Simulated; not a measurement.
## Cost against accuracy in the optics of MoSeS (model structure)

How far do the settings move the optical read-outs of MoSeS (model structure)? The cell was made here by substitution or stacking, whether or not such a phase is known.

Main program and level: unnamed code; DFT, PBE, plane-wave PAW, default files, scalar-relativistic, independent-particle optical response without local fields.

## 1. The structure

The cell holds 3 atoms: 1 Mo, 1 Se and 1 S. Cell: a = 3.188 Å, b = 3.188 Å, c = 30.127 Å, α = 90.0°, β = 90.0°, γ = 120.0°. All W replaced by Mo in a single layer of WSeS. Vacuum lies along c. The height across the vacuum is the one that the program set for its solve, not the one typed.

## 2. Relaxation

The structure was built or cut out here, so it is relaxed before any spectrum is computed.

This step: DFT, PBE, plane-wave PAW, default files, scalar-relativistic, relaxation.

input.yaml reads:

```yaml
crystal:
  lattice:
    - [3.18768302, 0.0, 0.0]
    - [-1.59384151, 2.76061448, 0.0]
    - [0.0, 0.0, 19.22355968]
  atoms:
    - { symbol: Mo, position: [0.0, 0.0, 0.49562623] }
    - { symbol: Se, position: [0.33333333, 0.66666667, 0.58228409] }
    - { symbol: S, position: [0.33333333, 0.66666667, 0.41771591] }
  periodic: [true, true, false]
kpoints:
  mp_grid: { grid: [10, 10, 1] }
scf:
  occupations: { method: fermi_dirac, width: 0.05 }
hamiltonian:
  xc: pbe
  pseudopotentials: { kind: paw }
output:
  forces: true
  stress: true
relax:
  f_tol: 0.02
  max_steps: 50
  cell: {}
```

Command:

```bash
$ dft run input.yaml --threads 4 --pin off --max-ram 8192MiB --backend cpu --events-out ev --progress --plain --runs-dir out
```

Numbers of over 12 decimals in the logs are rounded to 6 here.

Output:

```text
[...]
F+E_penalty+E_count = -11329.49436177 eV   max|allowed force component| = 5.560e-3 eV/Å   (the final SCF, on the basis selected at the relaxed cell)
  cell:  # Å, volume = 275.6807 Å³
    - [3.250564, 0, 0]
    - [-1.625282, 2.815071, 0]
    - [0, 0, 30.127172]
  atoms:
    - { symbol: Mo, position: [0, 4.934324549294138e-17, 0.316162] }
    - { symbol: Se, position: [0.333333, 0.666667, 0.372723] }
    - { symbol: S, position: [0.333333, 0.666667, 0.265445] }
[key lines of the parts left out:]
SCF converged after 10 iterations
Free energy (F): -11329.494362 eV
Fermi energy:    -4.825953 eV
P = ½ c Tr σ = 0.0396 N/m
```

Elapsed: 6.1 s, on 4 threads of Intel Xeon 6975P-C (Granite Rapids), shared host; peak memory 0.75 GiB; 22 s of CPU time.

With the open boundary the program solves in a cell lengthened to 30.1 Å along the normal; volumes below are of that cell.

Step by step:

```
step  energy less that of the first step (eV)  largest force component (eV/Å)  volume (Å³)
   1                                   0.0000                          1.0977       265.12
   2                                  -0.0789                          0.5905       275.26
   3                                  -0.0908                          0.0906       277.65
   4                                  -0.0920                          0.0057       275.68
  5*                                  -0.0923                          0.0056       275.68
```

Relaxation steps marked * repeat the geometry before them on a plane-wave basis chosen anew for their cell, so energy and pressure can jump there.

The run keeps the 6 symmetry operations that it works with, so distortions that break them were not tested.

```
cell as run  before  after  change
      a (Å)   3.188  3.251  +2.0 %
      b (Å)   3.188  3.251  +2.0 %
```

The atoms that moved most (Å, along periodic axes as changes of fractional coordinates times the final cell, across vacuum about the mean position):

```
atom     dx     dy      dz  length
 Se2  0.000  0.000   0.036   0.036
  S3  0.000  0.000  -0.033   0.033
```

The relaxed structure:

```xyz
3
Lattice="3.2506 0.0000 0.0000 -1.6253 2.8151 0.0000 0.0000 0.0000 30.1272" Properties=species:S:1:pos:R:3
Mo    0.0000    0.0000    9.5251
Se    0.0000    1.8767   11.2291
S     0.0000    1.8767    7.9971
```

The relaxation ends with a largest force component of 0.0056 eV/Å.

## 3. Spectrum

With the density converged, the vertical transitions are summed over the zone.

This step: DFT, PBE, plane-wave PAW, default files, scalar-relativistic, independent-particle optical response without local fields.

input.yaml reads:

```yaml
crystal:
  lattice:
    - [3.2505637902, 0.0, 0.0]
    - [-1.6252818951, 2.8150708189, 0.0]
    - [0.0, 0.0, 30.1271724593]
  atoms:
    - { symbol: Mo, position: [0.0, 0.0, 0.3161618416] }
    - { symbol: Se, position: [0.3333333333, 0.6666666667, 0.3727228367] }
    - { symbol: S, position: [0.3333333333, 0.6666666667, 0.2654451756] }
  periodic: [true, true, false]
kpoints:
  mp_grid: { grid: [9, 9, 1] }
scf:
  occupations: { method: fixed }
hamiltonian:
  xc: pbe
  pseudopotentials: { kind: paw }
output:
  optics:
    e_range: [0, 15]
    de: 0.05
    sigma: 0.05
    nscf_kmesh: { grid: [18, 18, 1] }
    bands: { spectra_wanted_up_to: 15 }
```

Output:

```text
[...]
Crystal: 3 atoms, lattice volume = 275.681 Å³
Basis set: ecut = 420 eV, 5489 PW (Γ)
Bands: 22, of which v1, the nominal top of the filled ones, is band 18 counted from 1 (17 counted from 0)
[...]
k-points: 12 of 81 (time reversal used)
[...]
SCF 1 converged in 12 iterations: F = -11329.494341 eV  dr2 = 5.53e-12
[...]
SCF converged after 12 iterations
Free energy (F): -11329.494341 eV
[...]
Fermi energy:    -5.644880 eV
[...]
(head of the table of spectra)
# eps_inf(xx yy zz) = 4.322033 4.322033 2.655113
# eps_inf_bands = all
# eps_inf_summed_bands(xx yy zz) = 4.308125 4.308125 2.642402
# eps_inf_completed(xx yy zz) = 4.322033 4.322033 2.655113
# k_sum = mesh_cells
# eps2_relative_error = 0.0016
# eps_inf_relative_error = 0.0038
# f_sum_n_eff(xx yy zz) = 20.966570 20.966570 21.169731 of n_electrons = 36.000000
# f_sum_n_eff_momentum_only(xx yy zz) = 20.691057 20.691057 20.820572
# n_bands = 67
# n_bands_set_by = photon_energy
# valid_up_to_ev = 21.500336
# evaluated_top_ev = 85.850000
# all_electron_strengths = true
# band_completion = completed
# lanczos_steps = 7
# wanted_up_to_ev = 15.000000
# change_inside_cells = 0.0003 (estimated)
```

Wall time 26 s (4 threads); peak memory 1.5 GiB; 1.7 min of CPU time.

This step gave:

```
static polarisability along x                         : 7.964 Å
onset (0.5 % absorbance, or the direct gap if higher) : 1.568 eV
strongest absorbance peak                             : 2.913 eV
peak absorbance                                       : 30.24 %
least direct gap on the mesh                          : 1.568 eV
bands summed                                          : 67
spectra valid up to                                   : 21.50 eV
program's estimate of the k-sum error in Im epsilon   : 0.16 %
electrons in the f-sum                                : 20.97
```

The absorbance of the free sheet, E ∥ x or y has structure finer than the step of the table below, so its rows give means over 0.5 eV, whole bins alone (the curve runs from 0 to 15 eV). Peaks (eV: height): 2.50: 21.1, 2.90: 30.0, 3.50: 19.5, 4.00: 19.7, 4.85: 18.1, 6.10: 17.4, 10.00: 17.4.

Absorbance of the free sheet, E ∥ x or y against photon energy; means over each step:

```
photon energy (eV)  absorbance of the free sheet, E ∥ x or y (%)
               1.0                                             0
               1.5                                          1.73
               2.0                                          5.33
               2.5                                          16.3
               3.0                                          19.1
               3.5                                          16.7
               4.0                                          17.0
               4.5                                          13.7
               5.0                                          15.1
               5.5                                          13.7
               6.0                                          14.9
               6.5                                          10.2
               7.0                                          7.26
               7.5                                          6.14
               8.0                                          4.78
               8.5                                          7.67
               9.0                                          8.56
               9.5                                          10.6
              10.0                                          15.6
              10.5                                          15.4
              11.0                                          14.2
              11.5                                          12.4
              12.0                                          10.5
              12.5                                          10.7
              13.0                                          10.4
              13.5                                          8.29
              14.0                                          8.57
              14.5                                          7.46
```

## 4. Functional PBEsol

Another local or semilocal functional on the same cell shows how much of the result is the choice of functional.

This step: DFT, PBEsol, plane-wave PAW, default files, scalar-relativistic, independent-particle optical response without local fields.

Changes to input.yaml since step 3:

```diff
@@ -15,3 +15,3 @@
 hamiltonian:
-  xc: pbe
+  xc: pbesol
   pseudopotentials: { kind: paw }
```

Output:

```text
[...]
Crystal: 3 atoms, lattice volume = 275.681 Å³
Basis set: ecut = 420 eV, 5489 PW (Γ)
Bands: 22, of which v1, the nominal top of the filled ones, is band 18 counted from 1 (17 counted from 0)
[...]
k-points: 12 of 81 (time reversal used)
[...]
SCF 1 converged in 13 iterations: F = -11209.016485 eV  dr2 = 3.36e-12
[...]
SCF converged after 13 iterations
Free energy (F): -11209.016485 eV
[...]
Fermi energy:    -5.691777 eV
[...]
(head of the table of spectra)
# eps_inf(xx yy zz) = 4.342656 4.342656 2.657976
# eps_inf_bands = all
# eps_inf_summed_bands(xx yy zz) = 4.328837 4.328837 2.645359
# eps_inf_completed(xx yy zz) = 4.342656 4.342656 2.657976
# k_sum = mesh_cells
# eps2_relative_error = 0.0016
# eps_inf_relative_error = 0.0038
# f_sum_n_eff(xx yy zz) = 20.996874 20.996874 21.200075 of n_electrons = 36.000000
# f_sum_n_eff_momentum_only(xx yy zz) = 20.729327 20.729327 20.860810
# n_bands = 67
# n_bands_set_by = photon_energy
# valid_up_to_ev = 21.549996
# evaluated_top_ev = 85.850000
# all_electron_strengths = true
# band_completion = completed
# lanczos_steps = 7
# wanted_up_to_ev = 15.000000
# change_inside_cells = 0.0003 (estimated)
```

Elapsed: 26 s, on 4 threads; peak memory 1.5 GiB.

Numbers from this step:

* static polarisability along x: 8.014 Å
* onset (0.5 % absorbance, or the direct gap if higher): 1.571 eV
* strongest absorbance peak: 2.918 eV
* peak absorbance: 30.28 %
* least direct gap on the mesh: 1.571 eV
* spectra valid up to: 21.55 eV
* electrons in the f-sum: 21.00

The absorbance of the free sheet has structure finer than the step of the table below, so its rows give means over 0.5 eV, whole bins alone (the curve runs from 0 to 15 eV). Peaks (eV: height): base run 2.50: 21.1, 2.90: 30.0, 3.50: 19.5, 4.00: 19.7, 4.85: 18.1, 6.10: 17.4, 10.00: 17.4; functional PBEsol 2.50: 21.0, 2.90: 29.8, 3.50: 19.3, 4.00: 19.6, 4.85: 18.6, 6.10: 17.7, 10.00: 17.4.

The runs together. Table of absorbance of the free sheet by photon energy; means over each step:

```
photon energy (eV)  base run (%)  functional PBEsol (%)
               1.0             0                      0
               1.5          1.73                   1.70
               2.0          5.33                   5.29
               2.5          16.3                   16.2
               3.0          19.1                   19.7
               3.5          16.7                   16.8
               4.0          17.0                   17.1
               4.5          13.7                   13.8
               5.0          15.1                   15.0
               5.5          13.7                   13.7
               6.0          14.9                   15.0
               6.5          10.2                   10.6
               7.0          7.26                   7.09
               7.5          6.14                   6.35
               8.0          4.78                   5.04
               8.5          7.67                   8.33
               9.0          8.56                   8.84
               9.5          10.6                   11.0
              10.0          15.6                   15.6
              10.5          15.4                   15.5
              11.0          14.2                   14.0
              11.5          12.4                   12.0
              12.0          10.5                   10.3
              12.5          10.7                   10.4
              13.0          10.4                   10.3
              13.5          8.29                   8.03
              14.0          8.57                   8.33
              14.5          7.46                   7.33
```

The static polarisability goes from 7.96 to 8.01 Å, the least direct gap stays at 1.57 eV, the onset stays at 1.57 eV and the strongest peak hardly moves (2.913 to 2.918 eV), at about the same cost.

## 5. Functional r2SCAN

Against step 3, at the same geometry, the functional and the cutoff change.

One rung up from the GGA: a meta-GGA.

This step: DFT, r2SCAN, plane-wave PAW, default files, scalar-relativistic, independent-particle optical response without local fields.

Changes to input.yaml since step 4:

```diff
@@ -15,3 +15,3 @@
 hamiltonian:
-  xc: pbesol
+  xc: r2scan
   pseudopotentials: { kind: paw }
```

Total energies of two functionals don't compare. The cutoff isn't typed and follows the default for these files.

Output:

```text
[...]
Crystal: 3 atoms, lattice volume = 275.681 Å³
Basis set: ecut = 500 eV, 6943 PW (Γ), exchange–correlation on 96×96×900 points (64 copies of the dense FFT grid, shifted against one another)
Bands: 22, of which v1, the nominal top of the filled ones, is band 18 counted from 1 (17 counted from 0)
[...]
k-points: 12 of 81 (time reversal used)
[...]
SCF 1 converged in 14 iterations: F = -11354.052000 eV  dr2 = 6.66e-12
[...]
SCF converged after 14 iterations
Free energy (F): -11354.052000 eV
[...]
Fermi energy:    -5.842941 eV
[...]
(head of the table of spectra)
# eps_inf(xx yy zz) = 4.047781 4.047781 2.526294
# eps_inf_bands = all
# eps_inf_summed_bands(xx yy zz) = 4.033917 4.033917 2.513561
# eps_inf_completed(xx yy zz) = 4.047781 4.047781 2.526294
# k_sum = mesh_cells
# eps2_relative_error = 0.0016
# eps_inf_relative_error = 0.0039
# f_sum_n_eff(xx yy zz) = 21.863774 21.863774 22.087096 of n_electrons = 36.000000
# f_sum_n_eff_momentum_only(xx yy zz) = 19.609864 19.609864 19.728521
# n_bands = 66
# n_bands_set_by = photon_energy
# valid_up_to_ev = 21.852927
# evaluated_top_ev = 88.450000
# all_electron_strengths = true
# band_completion = completed
# lanczos_steps = 7
# wanted_up_to_ev = 15.000000
# change_inside_cells = 0.0002 (estimated)
```

It took 52 s on 4 threads; peak memory 1.9 GiB; 3.3 min of CPU time.

Numbers from this step:

| Quantity | Value |
| --- | --- |
| static polarisability along x | 7.307 Å |
| onset (0.5 % absorbance, or the direct gap if higher) | 1.664 eV |
| strongest absorbance peak | 3.089 eV |
| peak absorbance | 25.52 % |
| least direct gap on the mesh | 1.664 eV |
| bands summed | 66 |
| spectra valid up to | 21.85 eV |
| electrons in the f-sum | 21.86 |

The absorbance of the free sheet has structure finer than the step of the table below, so its rows give means over 0.5 eV, whole bins alone (the curve runs from 0 to 15 eV). Peaks (eV: height): base run 2.50: 21.1, 2.90: 30.0, 3.50: 19.5, 4.00: 19.7, 4.85: 18.1, 6.10: 17.4, 10.00: 17.4; functional r2SCAN 2.65: 22.0, 3.10: 25.4, 3.80: 19.4, 4.25: 20.3, 5.20: 18.3, 6.20: 17.4, 11.40: 17.0.

The runs together. Table of absorbance of the free sheet by photon energy; means over each step:

```
photon energy (eV)  base run (%)  functional r2SCAN (%)
               1.0             0                      0
               1.5          1.73                  0.838
               2.0          5.33                   4.99
               2.5          16.3                   13.8
               3.0          19.1                   19.1
               3.5          16.7                   13.6
               4.0          17.0                   17.1
               4.5          13.7                   15.9
               5.0          15.1                   14.6
               5.5          13.7                   13.3
               6.0          14.9                   15.0
               6.5          10.2                   12.5
               7.0          7.26                   8.93
               7.5          6.14                   7.69
               8.0          4.78                   5.60
               8.5          7.67                   3.91
               9.0          8.56                   6.37
               9.5          10.6                   8.61
              10.0          15.6                   9.90
              10.5          15.4                   14.2
              11.0          14.2                   15.7
              11.5          12.4                   15.9
              12.0          10.5                   13.9
              12.5          10.7                   11.9
              13.0          10.4                   10.6
              13.5          8.29                   10.9
              14.0          8.57                   10.3
              14.5          7.46                   8.15
```

The static polarisability goes from 7.96 to 7.31 Å, the least direct gap goes from 1.57 to 1.66 eV, the onset goes from 1.57 to 1.66 eV and the strongest peak goes from 2.91 to 3.09 eV, at 2.0 times the base run's time.

[end of part 1 of 2]

[Logs are printed without paths, hosts, clocks, repeated set-up lines and the standing remarks that a program may print on its own settings, such as how far it seeks lower states.]

[Hosts, paths, dates, database ids (printed as entryN), source tags and the programs' standing remarks are cut or masked in the printed files.]
